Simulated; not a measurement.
# Cu_i (void) in SiC (P6_3mc), charge 0

Aim: the structure, spin and electronic states of Cu_i (void) in SiC (P6_3mc) with charge 0. The model is a cell of 108 host atoms with 1 Cu put in.

Main program and level: unnamed code; plane-wave PAW DFT, r2SCAN; relaxation and single points of a defect supercell.

## 1. The structure

The cell holds 109 atoms: 54 Si, 54 C and 1 Cu. Its edges and angles: a = 9.236 Å, b = 9.236 Å, c = 15.108 Å, α = 90.0°, β = 90.0°, γ = 120.0°. It derives from SiC (space group P6_3mc). Nearest the centre at fractional (0.111, 0.222, 0.437): Cu109 at 0.00 Å, Si5 at 2.01 Å, Si53 at 2.01 Å, Si17 at 2.01 Å, C8 at 2.01 Å, C56 at 2.01 Å, C20 at 2.01 Å, Si74 at 2.37 Å.

The host's dielectric constants go in as inputs: (7.09, 7.09, 7.35) for the electrons alone, (10.43, 10.43, 10.95) with the ions, computed on the host (DFPT, PBEsol, on the r2SCAN cell), and a cell off the functional's own equilibrium shifts the ionic part.

The cell's shortest repeat is 9.2 Å.

The total moment is held at 1 μB.

## 2. Relaxation, r2SCAN

Each atom starts 0.05 Å or so off its site in a random direction: a symmetric start keeps its symmetry, and would miss off-centre moves and Jahn–Teller distortions. Forces are taken at one point at (¼, ¼, ¼). The electron count is odd, so at least one spin is unpaired; this run locks the moment at 1 μB.

q0_M1.relax/input.yaml reads:

```yaml
crystal:
  lattice:
    - [9.23599493, 0.0, 0.0]
    - [-4.61799746, 7.99860624, 0.0]
    - [0.0, 0.0, 15.1078644]
  atoms:
    - { symbol: Si, position: [0.11111111, 0.22222222, 0.8329854] }
    - { symbol: Si, position: [0.22222222, 0.11111111, 0.3329854] }
    - { symbol: Si, position: [0.22222222, 0.11111111, 0.66650102] }
    - { symbol: Si, position: [0.11111111, 0.22222222, 0.16650102] }
    - { symbol: Si, position: [0.0, 0.0, 0.49972248] }
[... 2 atom lines left out ...]
    - { symbol: C, position: [0.0, 0.0, 0.37436694] }
    - { symbol: C, position: [0.11111111, 0.22222222, 0.70799668] }
    - { symbol: C, position: [0.22222222, 0.11111111, 0.20799668] }
    - { symbol: C, position: [0.22222222, 0.11111111, 0.54152848] }
[... 2 atom lines left out ...]
    - { symbol: Si, position: [0.22222222, 0.44444444, 0.3329854] }
    - { symbol: Si, position: [0.22222222, 0.44444444, 0.66650102] }
[... 1 atom line left out ...]
    - { symbol: Si, position: [0.0, 0.33333333, 0.49972248] }
[... 2 atom lines left out ...]
    - { symbol: C, position: [0.0, 0.33333333, 0.37436694] }
[... 1 atom line left out ...]
    - { symbol: C, position: [0.22222222, 0.44444444, 0.20799668] }
    - { symbol: C, position: [0.22222222, 0.44444444, 0.54152848] }
[... 2 atom lines left out ...]
    - { symbol: Si, position: [0.22222222, 0.77777778, 0.3329854] }
[... 2 atom lines left out ...]
    - { symbol: Si, position: [0.0, 0.66666667, 0.49972248] }
[... 2 atom lines left out ...]
    - { symbol: C, position: [0.0, 0.66666667, 0.37436694] }
[... 2 atom lines left out ...]
    - { symbol: C, position: [0.22222222, 0.77777778, 0.54152848] }
[... 2 atom lines left out ...]
    - { symbol: Si, position: [0.55555556, 0.11111111, 0.3329854] }
[... 2 atom lines left out ...]
    - { symbol: Si, position: [0.33333333, 0.0, 0.49972248] }
[... 2 atom lines left out ...]
    - { symbol: C, position: [0.33333333, 0.0, 0.37436694] }
[... 2 atom lines left out ...]
    - { symbol: C, position: [0.55555556, 0.11111111, 0.54152848] }
[... 2 atom lines left out ...]
    - { symbol: Si, position: [0.55555556, 0.44444444, 0.3329854] }
[... 2 atom lines left out ...]
    - { symbol: Si, position: [0.33333333, 0.33333333, 0.49972248] }
[... 2 atom lines left out ...]
    - { symbol: C, position: [0.33333333, 0.33333333, 0.37436694] }
[... 2 atom lines left out ...]
    - { symbol: C, position: [0.55555556, 0.44444444, 0.54152848] }
[... 2 atom lines left out ...]
    - { symbol: Si, position: [0.55555556, 0.77777778, 0.3329854] }
[... 2 atom lines left out ...]
    - { symbol: Si, position: [0.33333333, 0.66666667, 0.49972248] }
[... 2 atom lines left out ...]
    - { symbol: C, position: [0.33333333, 0.66666667, 0.37436694] }
[... 2 atom lines left out ...]
    - { symbol: C, position: [0.55555556, 0.77777778, 0.54152848] }
[... 2 atom lines left out ...]
    - { symbol: Si, position: [0.88888889, 0.11111111, 0.3329854] }
    - { symbol: Si, position: [0.88888889, 0.11111111, 0.66650102] }
[... 1 atom line left out ...]
    - { symbol: Si, position: [0.66666667, 0.0, 0.49972248] }
[... 2 atom lines left out ...]
    - { symbol: C, position: [0.66666667, 0.0, 0.37436694] }
[... 1 atom line left out ...]
    - { symbol: C, position: [0.88888889, 0.11111111, 0.20799668] }
    - { symbol: C, position: [0.88888889, 0.11111111, 0.54152848] }
[... 2 atom lines left out ...]
    - { symbol: Si, position: [0.88888889, 0.44444444, 0.3329854] }
[... 2 atom lines left out ...]
    - { symbol: Si, position: [0.66666667, 0.33333333, 0.49972248] }
[... 2 atom lines left out ...]
    - { symbol: C, position: [0.66666667, 0.33333333, 0.37436694] }
[... 2 atom lines left out ...]
    - { symbol: C, position: [0.88888889, 0.44444444, 0.54152848] }
[... 2 atom lines left out ...]
    - { symbol: Si, position: [0.88888889, 0.77777778, 0.3329854] }
[... 2 atom lines left out ...]
    - { symbol: Si, position: [0.66666667, 0.66666667, 0.49972248] }
[... 2 atom lines left out ...]
    - { symbol: C, position: [0.66666667, 0.66666667, 0.37436694] }
[... 2 atom lines left out ...]
    - { symbol: C, position: [0.88888889, 0.77777778, 0.54152848] }
[... 1 atom line left out ...]
    - { symbol: Cu, position: [0.111111, 0.222222, 0.437048] }
  host:
    repeats: [3, 3, 1]
    atoms:
      - { symbol: Si, position: [0.33333333, 0.66666667, 0.8329854] }
      - { symbol: Si, position: [0.66666667, 0.33333333, 0.3329854] }
      # ... 10 more atoms of the perfect host
basis:
  ecutwfc: 500
  xc_grid: 2
hamiltonian:
  xc: r2scan
  pseudopotentials: { kind: paw, paw: { folder: soft_1 } }
kpoints:
  mp_grid: { grid: [1, 1, 1], shift: [0.25, 0.25, 0.25] }
magnetization:
  spin_polarized: true
  initial_magnetization: 1
  spin_locking: { lock_magnetization: hard }
scf:
  occupations: { method: fixed }
  max_iter: 60
output:
  forces: true
  charged_corrections:
    epsilon: [7.09, 7.09, 7.35]
    static_epsilon: [10.43, 10.43, 10.95]
    defect_position: [0.111111, 0.222222, 0.437048]
relax:
  f_tol: 0.02
  max_steps: 80
  random_displacement: { amplitude: 0.05, seed: 645 }
checkpoint:
  write: "../q0_M1.relax.run"
  compress: false
  write_wavefunctions: true
  write_every: 100000
```

Command:

```
$ dft run input.yaml --threads 4 --pin off --max-ram 15073MiB --backend cpu --events-out ev --progress --plain --runs-dir out
```

Numbers of over 12 decimals in the logs are rounded to 6 here.

The program printed:

```text
[... repeated set-up lines and file paths are left out, and long positions are rounded to six places ...]
Warning: This run holds its total moment fixed (magnetization.spin_locking.lock_magnetization: hard) and mixes its density by anderson or broyden (scf.mixing.algorithm, typed or taken by auto). [...]
Engine: dft, aarch64-unknown-linux-gnu
Pseudopotentials: kind: paw
Pseudopotential: Si, paw, valence charge 4, recommended cutoff 500 eV (meta_gga), soft_1/Si.paw
Pseudopotential: C, paw, valence charge 4, recommended cutoff 500 eV (meta_gga), soft_1/C.paw
Pseudopotential: Cu, paw, valence charge 19, recommended cutoff 500 eV (meta_gga), soft_1/Cu.paw
Functional definition: r2SCAN
  parameter k0 = 0.174
  parameter k1 = 0.065
  parameter a1 = 4.9479
  exchange = r2scan_x(k0 = k0, k1 = k1, a1 = a1)
  correlation = r2scan_c
Crystal: 109 atoms, lattice volume = 1116.095 Å³
Basis set: ecut = 500 eV, 28399 PW (Γ), exchange–correlation on 144×144×240 points (8 copies of the dense FFT grid, shifted against one another)
Bands: 335, of which v1, the nominal top of the filled ones, is band 226 counted from 1 (225 counted from 0)
Symmetry: 1 space group operations
k-points: 1
Non-local potential: Si, projectors of the file, l = 0: 2, l = 1: 2, l = 2: 1
Non-local potential: C, projectors of the file, l = 0: 2, l = 1: 2, l = 2: 1
Non-local potential: Cu, projectors of the file, l = 0: 3, l = 1: 2, l = 2: 3, l = 3: 1
PAW form: soft (Blöchl's): semilocal exchange-correlation on the pseudo side does not see the compensation charge
PAW frozen core: Si, regenerated for the run's functional (the file was generated under x = pbe(κ = 0.804, μ = 0.219515), c = pbe(β = 0.066725))
PAW frozen core: C, regenerated for the run's functional (the file was generated under x = pbe(κ = 0.804, μ = 0.219515), c = pbe(β = 0.066725))
PAW frozen core: Cu, regenerated for the run's functional (the file was generated under x = pbe(κ = 0.804, μ = 0.219515), c = pbe(β = 0.066725))
PAW one-centre angular grid: Si, 302 points (default); XC on 160 Gauss nodes
PAW one-centre angular grid: C, 302 points (default); XC on 219 of its mesh's 2255 points in the sphere
PAW one-centre angular grid: Cu, 590 points (default); XC on 160 Gauss nodes
Initial density: superposition of atomic densities (chi_scale 0.1, normalization cell)
Starting moments: Σ|m| = 1 μB on 109 of 109 sites
Initial wavefunctions: pseudopotential atomic-orbital guess
Functional: x = r2scan, c = r2scan; τ floored in thin density (d = 2e-4 eV/Å³)
SCF iter   1: F=—  HF=-54829.345900 eV  |F-HF|=—  |Δ(HF+E_count)|=         —  Δρ=7.45e-2 (↑7.40e-2 ↓7.45e-2)  dr2=2.99e2  dr2_τ=7.55e0  dr2_m=6.50e-3  M=1.000 μB ∫|m|=1.001 μB  β_m=1.20  ethr=3.10e-3  ⟨swp⟩=5.0  Hψ=2280  notcnv=0  defer=210
preconditioner: auto → Resta (q_TF=auto, 2.346 Å⁻¹)  ε∞=3.9  [insulator: Δε(μ)=0.099 eV  Ē_g=13.666 eV  n_scr=244 (ndim 8)  ℏωp=23.4 eV  f_vac=0.000  ε∞_Penn≈3.9]
spin=Collinear: Resta preconditioning applied to the charge; magnetization (m = ρ↑ − ρ↓) channel mixes plain (no charge-response kernel on spin).
SCF iter   2: F=—  HF=-54771.968223 eV  |F-HF|=—  |Δ(HF+E_count)|=    5.74e1  Δρ=4.26e-2 (↑4.25e-2 ↓4.26e-2)  dr2=9.50e1  dr2_τ=3.92e-1  dr2_m=1.40e-3  M=1.000 μB ∫|m|=1.101 μB  β_m=1.20  ethr=3.10e-3  ⟨swp⟩=3.0  Hψ=1376  notcnv=0  defer=214  κ⁻¹=1.0e0(r=1)
SCF iter   3: F=—  HF=-54754.556931 eV  |F-HF|=—  |Δ(HF+E_count)|=    1.74e1  Δρ=1.99e-2 (↑1.99e-2 ↓1.99e-2)  dr2=1.47e1  dr2_τ=5.74e-2  dr2_m=1.42e-3  M=1.000 μB ∫|m|=1.186 μB  β_m=1.20  ethr=3.10e-3  ⟨swp⟩=3.0  Hψ=1151  notcnv=0  defer=214  κ⁻¹=2.5e-1(r=2)
SCF iter   4: F=—  HF=-54754.323544 eV  |F-HF|=—  |Δ(HF+E_count)|=   2.33e-1  Δρ=1.17e-2 (↑1.17e-2 ↓1.16e-2)  dr2=3.51e0  dr2_τ=2.14e-2  dr2_m=9.06e-4  M=1.000 μB ∫|m|=1.179 μB  β_m=1.20  ethr=3.10e-3  ⟨swp⟩=2.0  Hψ=1141  notcnv=0  defer=213  κ⁻¹=1.4e-2(r=3)
SCF iter   5: F=—  HF=-54754.812534 eV  |F-HF|=—  |Δ(HF+E_count)|=   4.89e-1  Δρ=6.42e-3 (↑6.37e-3 ↓6.42e-3)  dr2=1.05e0  dr2_τ=5.53e-3  dr2_m=5.12e-4  M=1.000 μB ∫|m|=1.163 μB  β_m=1.20  ethr=7.79e-4  ⟨swp⟩=2.0  Hψ=464  notcnv=0  defer=215  κ⁻¹=3.9e-3(r=4)
SCF iter   6: F=—  HF=-54754.994814 eV  |F-HF|=—  |Δ(HF+E_count)|=   1.82e-1  Δρ=1.10e-3 (↑1.10e-3 ↓9.99e-4)  dr2=3.61e-2  dr2_τ=2.03e-4  dr2_m=1.07e-4  M=1.000 μB ∫|m|=1.154 μB  β_m=1.20  ethr=2.33e-4  ⟨swp⟩=3.0  Hψ=907  notcnv=0  defer=215  κ⁻¹=7.8e-5(r=5)
SCF iter   7: F=—  HF=-54754.994593 eV  |F-HF|=—  |Δ(HF+E_count)|=   2.21e-4  Δρ=5.91e-4 (↑5.51e-4 ↓5.91e-4)  dr2=8.80e-3  dr2_τ=9.23e-5  dr2_m=5.69e-5  M=1.000 μB ∫|m|=1.157 μB  β_m=1.20  ethr=8.00e-6  ⟨swp⟩=2.0  Hψ=723  notcnv=0  defer=215  κ⁻¹=3.8e-5(r=6)
SCF iter   8: F=—  HF=-54754.994997 eV  |F-HF|=—  |Δ(HF+E_count)|=   4.04e-4  Δρ=3.31e-4 (↑3.29e-4 ↓3.31e-4)  dr2=2.81e-3  dr2_τ=1.89e-5  dr2_m=6.51e-6  M=1.000 μB ∫|m|=1.156 μB  β_m=1.20  ethr=1.95e-6  ⟨swp⟩=2.0  Hψ=899  notcnv=0  defer=215  κ⁻¹=6.7e-6(r=7)
SCF iter   9: F=—  HF=-54754.996370 eV  |F-HF|=—  |Δ(HF+E_count)|=   1.37e-3  Δρ=1.80e-4 (↑1.80e-4 ↓1.31e-4)  dr2=6.01e-4  dr2_τ=3.64e-6  dr2_m=1.15e-5  M=1.000 μB ∫|m|=1.156 μB  β_m=1.20  ethr=6.24e-7  ⟨swp⟩=2.0  Hψ=907  notcnv=0  defer=215  κ⁻¹=1.1e-6(r=8)
SCF iter  10: F=—  HF=-54754.996511 eV  |F-HF|=—  |Δ(HF+E_count)|=   1.42e-4  Δρ=1.30e-4 (↑1.30e-4 ↓1.27e-4)  dr2=3.99e-4  dr2_τ=6.11e-7  dr2_m=8.72e-8  M=1.000 μB ∫|m|=1.156 μB  β_m=1.20  ethr=1.33e-7  ⟨swp⟩=1.5  Hψ=461  notcnv=0  defer=215  κ⁻¹=6.6e-7(r=8)
SCF iter  11: F=—  HF=-54754.996488 eV  |F-HF|=—  |Δ(HF+E_count)|=   2.31e-5  Δρ=3.24e-5 (↑3.24e-5 ↓3.14e-5)  dr2=4.05e-5  dr2_τ=2.37e-7  dr2_m=3.84e-7  M=1.000 μB ∫|m|=1.156 μB  β_m=1.20  ethr=8.85e-8  ⟨swp⟩=2.0  Hψ=906  notcnv=0  defer=215  κ⁻¹=7.9e-7(r=8)
SCF iter  12: F=—  HF=-54754.996486 eV  |F-HF|=—  |Δ(HF+E_count)|=   2.50e-6  Δρ=2.66e-5 (↑2.58e-5 ↓2.66e-5)  dr2=2.03e-5  dr2_τ=6.94e-8  dr2_m=8.60e-9  M=1.000 μB ∫|m|=1.156 μB  β_m=1.20  ethr=2.22e-9  ⟨swp⟩=4.0  Hψ=1912  notcnv=0  κ⁻¹=1.0e-6(r=8)
SCF iter  13: F=-54754.996479 eV  HF=-54754.996478 eV  |F-HF|=6.86e-7  |Δ(HF+E_count)|=   7.41e-6  Δρ=1.38e-5 (↑1.26e-5 ↓1.38e-5)  dr2=4.32e-6  dr2_τ=9.77e-9  dr2_m=3.92e-8  M=1.000 μB ∫|m|=1.156 μB  ethr=2.22e-9  ⟨swp⟩=3.0  Hψ=2066  notcnv=0
SCF 1 converged in 13 iterations: F = -54754.996479 eV  dr2 = 4.32e-6
  greatest PAW one-centre occupation: 1.002 electrons in one spin orbital (limit 2), on the Cu atom at site 108 (counted from 0), in its partial waves of l = 0
[...]
relax step   4: F+E_penalty+E_count = -54761.03300431 eV  Δ(F+E_penalty+E_count) = -7.435e-2 eV  max|allowed force component| = 3.028e-1 eV/Å  Δτ_max = 0.1050 Å  (8 SCF iters, dr2 threshold 4.39e-5 eV, accepted)
relax step   5: F+E_penalty+E_count = -54761.04193437 eV  Δ(F+E_penalty+E_count) = -8.930e-3 eV  max|allowed force component| = 2.571e-1 eV/Å  Δτ_max = 0.1085 Å  (9 SCF iters, dr2 threshold 8.43e-6 eV, accepted)
relax step   6: F+E_penalty+E_count = -54761.05171164 eV  Δ(F+E_penalty+E_count) = -9.777e-3 eV  max|allowed force component| = 2.457e-2 eV/Å  Δτ_max = 0.0228 Å  (7 SCF iters, dr2 threshold 1.27e-5 eV, accepted)
SCF iter   1: F=—  HF=-54761.052254 eV  |F-HF|=—  |Δ(HF+E_count)|=         —  Δρ=5.52e-5 (↑5.50e-5 ↓5.52e-5)  dr2=1.70e-4  dr2_τ=4.49e-5  dr2_m=1.37e-7  M=1.000 μB ∫|m|=1.180 μB  β_m=1.20  ethr=4.09e-7  ⟨swp⟩=4.5  Hψ=1250  notcnv=0  defer=215
SCF iter   2: F=—  HF=-54761.052312 eV  |F-HF|=—  |Δ(HF+E_count)|=   5.81e-5  Δρ=4.05e-5 (↑4.05e-5 ↓4.05e-5)  dr2=8.24e-5  dr2_τ=1.09e-7  dr2_m=4.38e-8  M=1.000 μB ∫|m|=1.180 μB  β_m=1.20  ethr=3.76e-8  ⟨swp⟩=2.0  Hψ=1032  notcnv=0  defer=215  κ⁻¹=1.0e0(r=1)
SCF iter   3: F=—  HF=-54761.051859 eV  |F-HF|=—  |Δ(HF+E_count)|=   4.53e-4  Δρ=2.12e-5 (↑2.12e-5 ↓2.11e-5)  dr2=2.10e-5  dr2_τ=4.89e-8  dr2_m=1.02e-8  M=1.000 μB ∫|m|=1.180 μB  β_m=1.20  ethr=1.83e-8  ⟨swp⟩=3.0  Hψ=829  notcnv=0  defer=215  κ⁻¹=2.4e-1(r=2)
SCF iter   4: F=—  HF=-54761.051856 eV  |F-HF|=—  |Δ(HF+E_count)|=   3.24e-6  Δρ=7.17e-6 (↑6.96e-6 ↓7.17e-6)  dr2=2.59e-6  dr2_τ=7.00e-9  dr2_m=1.40e-8  M=1.000 μB ∫|m|=1.180 μB  β_m=1.20  ethr=4.65e-9  ⟨swp⟩=2.0  Hψ=909  notcnv=0  defer=215  κ⁻¹=8.7e-3(r=3)
SCF iter   5: F=—  HF=-54761.051856 eV  |F-HF|=—  |Δ(HF+E_count)|=   1.72e-7  Δρ=3.98e-6 (↑3.98e-6 ↓3.28e-6)  dr2=4.98e-7  dr2_τ=1.84e-9  dr2_m=8.48e-9  M=1.000 μB ∫|m|=1.180 μB  β_m=1.20  ethr=5.73e-10  ⟨swp⟩=2.0  Hψ=795  notcnv=0  defer=215  κ⁻¹=3.7e-3(r=4)
SCF iter   6: F=—  HF=-54761.051856 eV  |F-HF|=—  |Δ(HF+E_count)|=   7.32e-8  Δρ=1.77e-6 (↑1.75e-6 ↓1.77e-6)  dr2=1.04e-7  dr2_τ=5.35e-10  dr2_m=1.02e-9  M=1.000 μB ∫|m|=1.180 μB  β_m=1.20  ethr=1.11e-10  ⟨swp⟩=2.0  Hψ=715  notcnv=0  defer=215  κ⁻¹=1.3e-3(r=5)
SCF iter   7: F=-54761.051856 eV  HF=-54761.051856 eV  |F-HF|=2.84e-10  |Δ(HF+E_count)|=   3.10e-8  Δρ=1.01e-6 (↑1.01e-6 ↓9.68e-7)  dr2=3.44e-8  dr2_τ=1.37e-10  dr2_m=5.13e-11  M=1.000 μB ∫|m|=1.180 μB  ethr=2.22e-11  ⟨swp⟩=3.5  Hψ=1542  notcnv=0
SCF 7 converged in 7 iterations: F = -54761.051856 eV  dr2 = 3.44e-8
relax step   7: F+E_penalty+E_count = -54761.05185606 eV  Δ(F+E_penalty+E_count) = -1.444e-4 eV  max|allowed force component| = 9.610e-3 eV/Å  Δτ_max = 0.0013 Å  (7 SCF iters, accepted)
NSCF: frozen V_eff on 1 k-points
the band table was solved once a step of the walk had ended and its energy, with any forces and stress, was formed, with the checks that follow a solve (3449 applications of the Hamiltonian). They found nothing against the state; [...]
iter 1 solved again at ethr=7.64e-12 eV; its pass at ethr=3.10e-3 eV (dr2=3.44e-8 eV) is discarded
SCF iter   1: F=—  HF=-54761.051856 eV  |F-HF|=—  |Δ(HF+E_count)|=         —  Δρ=1.01e-6 (↑1.01e-6 ↓9.68e-7)  dr2=3.45e-8  dr2_τ=1.36e-10  dr2_m=5.21e-11  M=1.000 μB ∫|m|=1.180 μB  β_m=1.20  ethr=7.64e-12  ⟨swp⟩=1.0  Hψ=1864  notcnv=0
SCF iter   2: F=-54761.051856 eV  HF=-54761.051856 eV  |F-HF|=3.65e-9  |Δ(HF+E_count)|=   2.31e-9  Δρ=6.75e-7 (↑6.75e-7 ↓6.74e-7)  dr2=1.58e-8  dr2_τ=7.12e-11  dr2_m=2.14e-12  M=1.000 μB ∫|m|=1.180 μB  ethr=7.64e-12  ⟨swp⟩=3.0  Hψ=1248  notcnv=0
SCF 8 converged in 2 iterations: F = -54761.051856 eV  dr2 = 1.58e-8
NSCF: frozen V_eff on 1 k-points
the band table was solved once a step of the walk had ended and its energy, with any forces and stress, was formed, with the checks that follow a solve (2140 applications of the Hamiltonian). They found nothing against the state; [...]
SCF converged after 2 iterations
Stability not checked: this state was not tested for a lower state beside it, because the mixer in use, unlike msr1, does not test its closes by its own steps (another_mixer; see scf.mixing.algorithm and scf.lower_state_search)
Magnetization: 1.0000 μB (226.0000 up, 225.0000 down)
Absolute magnetization: 1.1876 μB (∫|ρ↑−ρ↓|, with the PAW one-centre terms)
Spin contamination: 0.0017 ħ² per cell (⟨S²⟩ above its minimum at these occupations)
Per-site moments (μB) at R_I (Å): [(0.00136068, 0.776144), (0.0020772, 0.758672), (0.00508179, 0.775787), [... 106 left out ...]
Free energy (F): -54761.051856 eV
Harris-Foulkes:  -54761.051856 eV  (|F-HF|=3.65e-9)
Internal energy: -54761.051856 eV  (E = F + TS)
E sigma→0 (E₀):  -54761.051856 eV
Fermi energy:    12.146064 (↑ 12.146064, ↓ 9.365981) eV
--- Per-component energies (eV) ---
  E_band       = 915.950329
  E_kinetic    = 7492.528219
  E_local      = -13393.432302  (includes V_loc(G=0)·N_el)
  E_nonlocal   = 3284.159401
  E_hartree    = 5496.127288
  E_xc         = -5548.316416
  E_vxc        = -6465.701502  (∫ρ·V_xc dr)
  E_paw        = -35309.751371  (= ΣΔE_a)
  E_vpaw       = -1296.852911  (= ΣTr[D̂ρ^β])
  E_aug_tail   = 0.001242  (compensation charges beyond the density's cutoff)
  E_vtau       = 302.993713  (kinetic-family band-sum trace: ∫τ·v_τ [+ j·A + Jᵃ·Aᵃ] dr)
  E_ewald      = -16776.601633
  E_core_change = -5.766284  (= ΣΔE_core)
  E_smearing   = -0.000000  (= −TS)
  E_closure    = 0.000000  (closes the sum)
  Σ components = -54761.051856   (vs F -54761.051856, Δ=0.00e0)
--- Forces (eV/Å), atoms counted from 1 ---
  atom   1  Si    -0.00137682     0.00107563    -0.00025052
  atom   2  Si     0.00345298    -0.00220419     0.00340410
  [... 2 atoms left out ...]
  atom   5  Si     0.00147572    -0.00179954     0.00192171
  [... 2 atoms left out ...]
  atom   8  C      0.00033750     0.00114740    -0.00140781
  [... 5 atoms left out ...]
  atom  14  Si     0.00149854     0.00521974     0.00287976
  [... 2 atoms left out ...]
  atom  17  Si    -0.00393813     0.00262517    -0.00310565
  [... 2 atoms left out ...]
  atom  20  C     -0.00957061     0.00547993     0.00184635
  [... 32 atoms left out ...]
  atom  53  Si     0.00190005    -0.00089433     0.00247418
  [... 2 atoms left out ...]
  atom  56  C      0.00039003    -0.00121931    -0.00170949
  [... 17 atoms left out ...]
  atom  74  Si    -0.00383594    -0.00461973     0.00259751
  [... 34 atoms left out ...]
  atom 109  Cu     0.00596991    -0.00552550     0.00075895
  max |Σ_I F_I| component: 3.08e-2 eV/Å
--- Band table (eV) ---
  k-point 0 ↑: bands = ["-107.2496", "-63.1390", "-63.1011", "-63.1001", [... 327 left out ...] "18.3015", "18.3465", "18.3819", "18.4027"]
  k-point 0 ↓: bands = ["-107.2703", "-63.1592", "-63.1186", "-63.1180", [... 327 left out ...] "18.3193", "18.3622", "18.4078", "18.4218"]
--- Relaxed structure (7 steps of the walk, 7 accepted, 0 SCFs on fresh bases) ---
  F+E_penalty+E_count = -54761.05185606 eV   max|allowed force component| = 9.610e-3 eV/Å
  atoms:
    - { symbol: Si, position: [0.111949, 0.221178, 0.832988] }
    - { symbol: Si, position: [0.227444, 0.106003, 0.327743] }
    [... 2 atoms left out ...]
    - { symbol: Si, position: [-0.004606, -0.006435, 0.503776] }
    [... 2 atoms left out ...]
    - { symbol: C, position: [-0.007935, -0.009478, 0.373289] }
    [... 5 atoms left out ...]
    - { symbol: Si, position: [0.228749, 0.458776, 0.328060] }
    [... 2 atoms left out ...]
    - { symbol: Si, position: [-0.003683, 0.336856, 0.504201] }
    [... 2 atoms left out ...]
    - { symbol: C, position: [-0.005792, 0.339211, 0.373462] }
    [... 32 atoms left out ...]
    - { symbol: Si, position: [0.339774, 0.337976, 0.503784] }
    [... 2 atoms left out ...]
    - { symbol: C, position: [0.343090, 0.341671, 0.373288] }
    [... 17 atoms left out ...]
    - { symbol: Si, position: [0.874788, 0.104798, 0.328048] }
    [... 34 atoms left out ...]
    - { symbol: Cu, position: [0.110849, 0.222767, 0.409268] }
```

Run time: 9.5 min. Hardware: 4 threads of Arm Neoverse V1, shared host; peak memory 5.4 GiB.

(Continued in part 2 of 2.)

[Logs are printed without paths, hosts, clocks, repeated set-up lines and the standing remarks that a program may print on its own settings, such as how far it seeks lower states.]

[Hosts, paths, dates, database ids (printed as entryN), source tags and the programs' standing remarks are cut or masked in the printed files.]

[A defect's name tells the site on which it was built; relaxed atoms can leave that site.]

[For some hosts the program warned that the k-mesh of the response run may be too coarse for force constants and the static dielectric constant; such warnings are not shown here.]
